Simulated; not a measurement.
## Preparing LuVO4 (I4_1/amd) as a host crystal

Before any defect goes in: LuVO4 (I4_1/amd) at rest, and how it screens a charge.

Main program and level: unnamed code; plane-wave PAW DFT, r2SCAN; relaxation of the host's cell and atoms; PAW set soft_1, in the first sound run; inputs show where later runs differ.

### 1. Set-up

The structure is tetragonal, space group I4_1/amd (No. 141). Conventional cell: a = 6.974 Å, b = 6.974 Å, c = 6.209 Å, α = 90.00°, β = 90.00°, γ = 90.00°. Lu has 8 O at 2.22 to 2.39 Å nearest. Nearest to V lie 4 O at 1.71 Å. O has 1 V at 1.71 Å and 2 Lu at 2.22 to 2.39 Å nearest. Farther neighbours and most contacts between anions are not listed.

### 2. Host cell relaxation

Cell and atoms are relaxed together, until forces and stress fall under their thresholds.

Contents of cell/input.yaml:

```yaml
crystal:
  lattice:
    - [-3.4871943, 3.4871943, 3.1042865]
    - [3.4871943, -3.4871943, 3.1042865]
    - [3.4871943, 3.4871943, -3.1042865]
  atoms:
    - { symbol: Lu, position: [0.75, 0.25, 0.5] }
    - { symbol: Lu, position: [0.0, 0.0, 0.0] }
    - { symbol: V, position: [0.5, 0.5, 0.0] }
    - { symbol: V, position: [0.25, 0.75, 0.5] }
    - { symbol: O, position: [0.0725755, 0.76080109, 0.68822559] }
    - { symbol: O, position: [0.13434991, 0.3225755, 0.81177441] }
    - { symbol: O, position: [0.51080109, 0.3225755, 0.18822559] }
    - { symbol: O, position: [0.0725755, 0.38434991, 0.31177441] }
    - { symbol: O, position: [0.61565009, 0.9274245, 0.68822559] }
    - { symbol: O, position: [0.6774245, 0.48919891, 0.81177441] }
    - { symbol: O, position: [0.6774245, 0.86565009, 0.18822559] }
    - { symbol: O, position: [0.23919891, 0.9274245, 0.31177441] }
basis:
  ecutwfc: 500
  xc_grid: 2
hamiltonian:
  xc: r2scan
  pseudopotentials: { kind: paw, paw: { folder: soft_1 } }
kpoints:
  mp_grid: { grid: [6, 6, 6] }
scf:
  occupations: { method: fixed }
  max_iter: 100
relax:
  f_tol: 0.005
  max_steps: 60
  cell: {}
output:
  forces: true
  stress: true
checkpoint:
  write: "../cell.run"
  compress: false
  write_wavefunctions: false
  write_every: 100000
```

Launch:

```bash
$ dft run input.yaml --threads 8 --pin off --max-ram 15073MiB --backend cpu --events-out ev --progress --plain --runs-dir out
```

Numbers of over 12 decimals in the logs are rounded to 6 here.

Log:

```text
[... repeated set-up lines and file paths are left out, and long positions are rounded to six places ...]
Engine: dft, aarch64-unknown-linux-gnu
Pseudopotentials: kind: paw
Pseudopotential: Lu, paw, valence charge 25, recommended cutoff 500 eV (meta_gga), soft_1/Lu.paw
Pseudopotential: V, paw, valence charge 13, recommended cutoff 500 eV (meta_gga), soft_1/V.paw
Pseudopotential: O, paw, valence charge 6, recommended cutoff 500 eV (meta_gga), soft_1/O.paw
Functional definition: r2SCAN
  parameter k0 = 0.174
  parameter k1 = 0.065
  parameter a1 = 4.9479
  exchange = r2scan_x(k0 = k0, k1 = k1, a1 = a1)
  correlation = r2scan_c
Crystal: 12 atoms, lattice volume = 150.999 Å³
Basis set: ecut = 500 eV, 3843 PW (Γ), exchange–correlation on 90×90×90 points (8 copies of the dense FFT grid, shifted against one another)
Bands: 75, of which v1, the nominal top of the filled ones, is band 62 counted from 1 (61 counted from 0)
Symmetry: 16 space group operations
Space group: I41/amd (ITA 141), of the structure as read, at distance tolerance 5.3e-5 Å
k-points: 30 of 216
Non-local potential: Lu, projectors of the file, l = 0: 3, l = 1: 2, l = 2: 2, l = 3: 3
Non-local potential: V, projectors of the file, l = 0: 3, l = 1: 2, l = 2: 3, l = 3: 1
Non-local potential: O, projectors of the file, l = 0: 2, l = 1: 2, l = 2: 1
PAW form: soft (Blöchl's): semilocal exchange-correlation on the pseudo side does not see the compensation charge
PAW frozen core: Lu, regenerated for the run's functional (the file was generated under x = pbe(κ = 0.804, μ = 0.219515), c = pbe(β = 0.066725))
PAW frozen core: V, regenerated for the run's functional (the file was generated under x = pbe(κ = 0.804, μ = 0.219515), c = pbe(β = 0.066725))
PAW frozen core: O, regenerated for the run's functional (the file was generated under x = pbe(κ = 0.804, μ = 0.219515), c = pbe(β = 0.066725))
PAW one-centre angular grid: Lu, 974 points (default); XC on 160 Gauss nodes
PAW one-centre angular grid: V, 590 points (default); XC on 160 Gauss nodes
PAW one-centre angular grid: O, 302 points (default); XC on 160 Gauss nodes
Initial density: superposition of atomic densities (chi_scale 0.1, normalization cell, long waves kept (reshape's long-wave potential 0.02 eV rms))
Initial wavefunctions: pseudopotential atomic-orbital guess
Functional: x = r2scan, c = r2scan; τ floored in thin density (d = 2e-4 eV/Å³)
SCF iter   1: F=—  HF=-39894.868180 eV  |F-HF|=—  |Δ(HF+E_count)|=         —  Δρ=1.03e-1  dr2=2.04e1  dr2_τ=1.34e0  ethr=3.10e-3  ⟨swp⟩=4.9  Hψ=6941  notcnv=0  defer=295
preconditioner: auto → Resta (q_TF=auto, 2.640 Å⁻¹)  ε∞=5.2  [insulator: Δε(μ)=3.533 eV  Ē_g=15.114 eV  n_scr=46 (ndim 8)  ℏωp=30.8 eV  f_vac=0.001  ε∞_Penn≈5.2]
SCF iter   2: F=—  HF=-39891.088266 eV  |F-HF|=—  |Δ(HF+E_count)|=    3.78e0  Δρ=6.25e-2  dr2=6.37e0  dr2_τ=5.52e-1  ethr=3.10e-3  ⟨swp⟩=4.1  Hψ=5371  notcnv=0  defer=274
SCF iter   3: F=—  HF=-39890.077281 eV  |F-HF|=—  |Δ(HF+E_count)|=    1.01e0  Δρ=4.06e-2  dr2=3.59e0  dr2_τ=1.18e-1  ethr=3.10e-3  ⟨swp⟩=2.9  Hψ=3830  notcnv=0  defer=286
SCF iter   4: F=—  HF=-39889.497805 eV  |F-HF|=—  |Δ(HF+E_count)|=   5.79e-1  Δρ=1.38e-2  dr2=3.51e-1  dr2_τ=3.10e-2  ethr=2.89e-3  ⟨swp⟩=2.2  Hψ=3939  notcnv=0  defer=266
SCF iter   5: F=—  HF=-39889.468879 eV  |F-HF|=—  |Δ(HF+E_count)|=   2.89e-2  Δρ=1.00e-2  dr2=1.20e-1  dr2_τ=6.89e-3  ethr=2.83e-4  ⟨swp⟩=3.1  Hψ=4472  notcnv=0  defer=319
SCF iter   6: F=—  HF=-39889.518066 eV  |F-HF|=—  |Δ(HF+E_count)|=   4.92e-2  Δρ=3.66e-3  dr2=2.24e-2  dr2_τ=2.92e-3  ethr=9.69e-5  ⟨swp⟩=2.0  Hψ=4010  notcnv=0  defer=303
SCF iter   7: F=—  HF=-39889.510133 eV  |F-HF|=—  |Δ(HF+E_count)|=   7.93e-3  Δρ=1.03e-3  dr2=1.80e-3  dr2_τ=7.06e-5  ethr=1.81e-5  ⟨swp⟩=2.9  Hψ=3898  notcnv=0  defer=329
SCF iter   8: F=—  HF=-39889.511430 eV  |F-HF|=—  |Δ(HF+E_count)|=   1.30e-3  Δρ=3.57e-4  dr2=2.23e-4  dr2_τ=2.62e-5  ethr=1.45e-6  ⟨swp⟩=2.0  Hψ=3867  notcnv=0  defer=330
SCF iter   9: F=—  HF=-39889.511478 eV  |F-HF|=—  |Δ(HF+E_count)|=   4.84e-5  Δρ=1.32e-4  dr2=2.76e-5  dr2_τ=5.79e-7  ethr=1.80e-7  ⟨swp⟩=2.1  Hψ=3820  notcnv=0  defer=270
SCF iter  10: F=—  HF=-39889.511658 eV  |F-HF|=—  |Δ(HF+E_count)|=   1.80e-4  Δρ=1.56e-5  dr2=3.82e-7  dr2_τ=2.25e-8  ethr=2.23e-8  ⟨swp⟩=2.0  Hψ=3369  notcnv=0  defer=262
SCF iter  11: F=-39889.511658 eV  HF=-39889.511658 eV  |F-HF|=1.06e-7  |Δ(HF+E_count)|=   1.96e-7  Δρ=6.97e-6  dr2=9.04e-8  dr2_τ=3.70e-9  ethr=8.06e-11  ⟨swp⟩=5.5  Hψ=10020  notcnv=0
SCF 1 converged in 11 iterations: F = -39889.511658 eV  dr2 = 9.04e-8
  greatest PAW one-centre occupation: 1.000 electrons in one spin orbital (limit 2), on the V atom at site 3 (counted from 0), in its partial waves of l = 0
relax step   1: F+E_penalty+E_count = -39889.51165819 eV  Δ(F+E_penalty+E_count) = +0.000e0 eV  max|allowed force component| = 4.375e-1 eV/Å  Δτ_max = 0.0000 Å  P = +0.511 GPa  Ω = 150.999 Å³  (11 SCF iters, dr2 threshold 1.00e-7 eV, accepted)
[... the SCF cycles and remarks between the steps are left out from here to the last step ...]
relax step   2: F+E_penalty+E_count = -39889.54465692 eV  Δ(F+E_penalty+E_count) = -3.300e-2 eV  max|allowed force component| = 3.087e-2 eV/Å  Δτ_max = 0.0174 Å  P = -1.166 GPa  Ω = 153.927 Å³  energy of the carried Pulay correction = -2.532e-3 eV  (9 SCF iters, dr2 threshold 1.20e-6 eV, accepted)
relax step   3: F+E_penalty+E_count = -39889.55143806 eV  Δ(F+E_penalty+E_count) = -6.781e-3 eV  max|allowed force component| = 2.451e-2 eV/Å  Δτ_max = 0.0018 Å  P = -0.231 GPa  Ω = 153.072 Å³  energy of the carried Pulay correction = -1.798e-3 eV  (7 SCF iters, dr2 threshold 1.20e-6 eV, accepted)
relax step   4: F+E_penalty+E_count = -39889.55178268 eV  Δ(F+E_penalty+E_count) = -3.446e-4 eV  max|allowed force component| = 2.297e-3 eV/Å  Δτ_max = 0.0003 Å  P = +0.007 GPa  Ω = 152.921 Å³  energy of the carried Pulay correction = -1.668e-3 eV  (6 SCF iters, dr2 threshold 3.96e-7 eV, accepted)
Initial wavefunctions: pseudopotential atomic-orbital guess (no wavefunctions were taken with the density)
iter 1 solved again at ethr=2.79e-8 eV; its pass at ethr=3.10e-3 eV (dr2=3.46e-5 eV) is discarded
SCF iter   1: F=—  HF=-39889.553427 eV  |F-HF|=—  |Δ(HF+E_count)|=         —  Δρ=7.91e-5  dr2=5.45e-7  dr2_τ=1.59e-6  ethr=2.79e-8  ⟨swp⟩=4.5  Hψ=15608  notcnv=0  defer=319
SCF iter   2: F=—  HF=-39889.553383 eV  |F-HF|=—  |Δ(HF+E_count)|=   4.43e-5  Δρ=4.16e-5  dr2=2.73e-7  dr2_τ=1.04e-6  ethr=4.40e-10  ⟨swp⟩=2.0  Hψ=3631  notcnv=0  defer=273
SCF iter   3: F=—  HF=-39889.553386 eV  |F-HF|=—  |Δ(HF+E_count)|=   3.33e-6  Δρ=1.59e-5  dr2=1.52e-7  dr2_τ=1.18e-7  ethr=2.20e-10  ⟨swp⟩=2.3  Hψ=3618  notcnv=0  defer=273
SCF iter   4: F=—  HF=-39889.553387 eV  |F-HF|=—  |Δ(HF+E_count)|=   3.69e-7  Δρ=2.30e-6  dr2=6.14e-9  dr2_τ=1.55e-9  ethr=1.22e-10  ⟨swp⟩=2.0  Hψ=3201  notcnv=0  defer=273
SCF iter   5: F=—  HF=-39889.553387 eV  |F-HF|=—  |Δ(HF+E_count)|=   1.83e-9  Δρ=1.16e-6  dr2=2.50e-9  dr2_τ=3.81e-10  ethr=4.95e-12  ⟨swp⟩=2.0  Hψ=3675  notcnv=0  defer=273
SCF iter   6: F=—  HF=-39889.553387 eV  |F-HF|=—  |Δ(HF+E_count)|=   1.08e-9  Δρ=6.68e-7  dr2=6.05e-10  dr2_τ=1.79e-10  ethr=2.02e-12  ⟨swp⟩=2.0  Hψ=3747  notcnv=0  defer=273
SCF iter   7: F=-39889.553387 eV  HF=-39889.553387 eV  |F-HF|=2.91e-11  |Δ(HF+E_count)|=  4.22e-10  Δρ=1.87e-7  dr2=8.39e-11  dr2_τ=8.87e-12  ethr=1.00e-12  ⟨swp⟩=5.0  Hψ=10926  notcnv=0
SCF 5 converged in 7 iterations: F = -39889.553387 eV  dr2 = 8.39e-11
relax step   5: F+E_penalty+E_count = -39889.55338671 eV  Δ(F+E_penalty+E_count) = -1.604e-3 eV  max|allowed force component| = 2.365e-3 eV/Å  Δτ_max = 0.0000 Å  P = +0.004 GPa  Ω = 152.921 Å³  stress off target by 8.17e-3 GPa  SCF on the basis re-selected at this cell (its energy is not comparable with the rows above)  (7 SCF iters)
basis re-selected at this cell: Δ(F+E_penalty+E_count) = -1.604e-3 eV, ΔP = -0.003 GPa vs the last step (what re-selecting the basis moved, of the pressure what is left beyond the Pulay correction that the steps carried, after the strain that the cell walked [...]
SCF converged after 7 iterations
Free energy (F): -39889.553387 eV
Harris-Foulkes:  -39889.553387 eV  (|F-HF|=2.91e-11)
Internal energy: -39889.553387 eV  (E = F + TS)
E sigma→0 (E₀):  -39889.553387 eV
Fermi energy:    7.494041 eV
--- Per-component energies (eV) ---
  E_band       = -736.359567
  E_kinetic    = 2785.358644
  E_local      = -20424.054865  (includes V_loc(G=0)·N_el)
  E_nonlocal   = 1915.702034
  E_hartree    = 8406.053747
  E_xc         = -1204.696888
  E_vxc        = -1719.583214  (∫ρ·V_xc dr)
  E_paw        = -18435.316304  (= ΣΔE_a)
  E_vpaw       = -214.308844  (= ΣTr[D̂ρ^β])
  E_aug_tail   = 0.003592  (compensation charges beyond the density's cutoff)
  E_vtau       = 108.416254  (kinetic-family band-sum trace: ∫τ·v_τ [+ j·A + Jᵃ·Aᵃ] dr)
  E_ewald      = -12933.162467
  E_core_change = 0.559120  (= ΣΔE_core)
  E_smearing   = -0.000000  (= −TS)
  E_closure    = -0.000000  (closes the sum)
  Σ components = -39889.553387   (vs F -39889.553387, Δ=0.00e0)
--- Forces (eV/Å), atoms counted from 1 ---
  atom   1  Lu     0.00000000     0.00000000     0.00000000
  atom   2  Lu     0.00000000    -0.00000000     0.00000000
  atom   3  V      0.00000000    -0.00000000     0.00000000
  atom   4  V      0.00000000     0.00000000     0.00000000
  atom   5  O     -0.00236468    -0.00000000    -0.00158291
  atom   6  O      0.00000000     0.00236468    -0.00158291
  atom   7  O      0.00000000    -0.00236468    -0.00158291
  atom   8  O      0.00236468     0.00000000    -0.00158291
  atom   9  O     -0.00000000    -0.00236468     0.00158291
  atom  10  O      0.00236468     0.00000000     0.00158291
  atom  11  O     -0.00236468    -0.00000000     0.00158291
  atom  12  O     -0.00000000     0.00236468     0.00158291
  max |Σ_I F_I| component: 9.97e-18 eV/Å
--- Stress (GPa, compression-positive) ---
        0.008171       0.000000       0.000000
        0.000000       0.008171       0.000000
       -0.000000       0.000000      -0.003964
  P = ⅓ Tr σ = 0.0041 GPa (0.041 kbar)
--- Relaxed structure (4 steps of the walk, 4 accepted, 1 SCFs on fresh bases) ---
  F+E_penalty+E_count = -39889.55338671 eV   max|allowed force component| = 2.365e-3 eV/Å   (the final SCF, on the basis selected at the relaxed cell)
  cell:  # Å, volume = 152.9213 Å³
    - [-3.507573, 3.507573, 3.107381]
    - [3.507573, -3.507573, 3.107381]
    - [3.507573, 3.507573, -3.107381]
  atoms:
    - { symbol: Lu, position: [0.750000, 0.25, 0.500000] }
    - { symbol: Lu, position: [0, 1.0691655521284738e-19, 0] }
    - { symbol: V, position: [0.500000, 0.500000, 0] }
    - { symbol: V, position: [0.25, 0.750000, 0.500000] }
    - { symbol: O, position: [0.074667, 0.761545, 0.686878] }
    - { symbol: O, position: [0.137790, 0.324667, 0.813122] }
    - { symbol: O, position: [0.511545, 0.324667, 0.186878] }
    - { symbol: O, position: [0.074667, 0.387790, 0.313122] }
    - { symbol: O, position: [0.612210, 0.925333, 0.686878] }
    - { symbol: O, position: [0.675333, 0.488455, 0.813122] }
    - { symbol: O, position: [0.675333, 0.862210, 0.186878] }
    - { symbol: O, position: [0.238455, 0.925333, 0.313122] }
```

It took 31 s on 8 threads of Arm Neoverse V1, shared host; peak memory 1.2 GiB; 3.8 min of CPU time.

Step by step:

```
step  energy less that of the first step (eV)  largest force component (eV/Å)  pressure (GPa)  volume (Å³)
   1                                   0.0000                          0.4375            0.51       151.00
   2                                  -0.0330                          0.0309           -1.17       153.93
   3                                  -0.0398                          0.0245           -0.23       153.07
   4                                  -0.0401                          0.0023            0.01       152.92
  5*                                  -0.0417                          0.0024            0.00       152.92
```

Relaxation steps marked * repeat the geometry before them on a plane-wave basis chosen anew for their cell, so energy and pressure can jump there.

The run keeps the 16 symmetry operations that it works with, so distortions that break them were not tested.

```
conventional cell, symmetrised  before  after  change
                         a (Å)   6.974  7.015  +0.6 %
                         b (Å)   6.974  7.015  +0.6 %
                         c (Å)   6.209  6.215  +0.1 %
              volume (Å³/atom)   12.58  12.74  +1.3 %
```

The atoms that moved most (Å, as changes of fractional coordinates times the final cell):

```
atom      dx      dy      dz  length
  O9   0.000  -0.009  -0.013   0.016
  O5  -0.009   0.000   0.013   0.016
 O10   0.009   0.000  -0.013   0.016
  O6   0.000   0.009   0.013   0.016
 O12   0.000   0.009  -0.013   0.016
  O8   0.009   0.000   0.013   0.016
 O11  -0.009   0.000  -0.013   0.016
  O7   0.000  -0.009   0.013   0.016
```

This step gave:

```
pressure : 0.004126 GPa
```

The relaxation ends with a largest force component of 0.0024 eV/Å and a pressure of 0.00 GPa.

(Continued in part 2 of 3.)

[Logs are printed without paths, hosts, clocks, repeated set-up lines and the standing remarks that a program may print on its own settings, such as how far it seeks lower states.]

[Hosts, paths, dates, database ids (printed as entryN), source tags and the programs' standing remarks are cut or masked in the printed files.]

[Runs of the host that timed out are not shown.]

[For some hosts the program warned that the k-mesh of the response run may be too coarse for force constants and the static dielectric constant; such warnings are not always shown.]
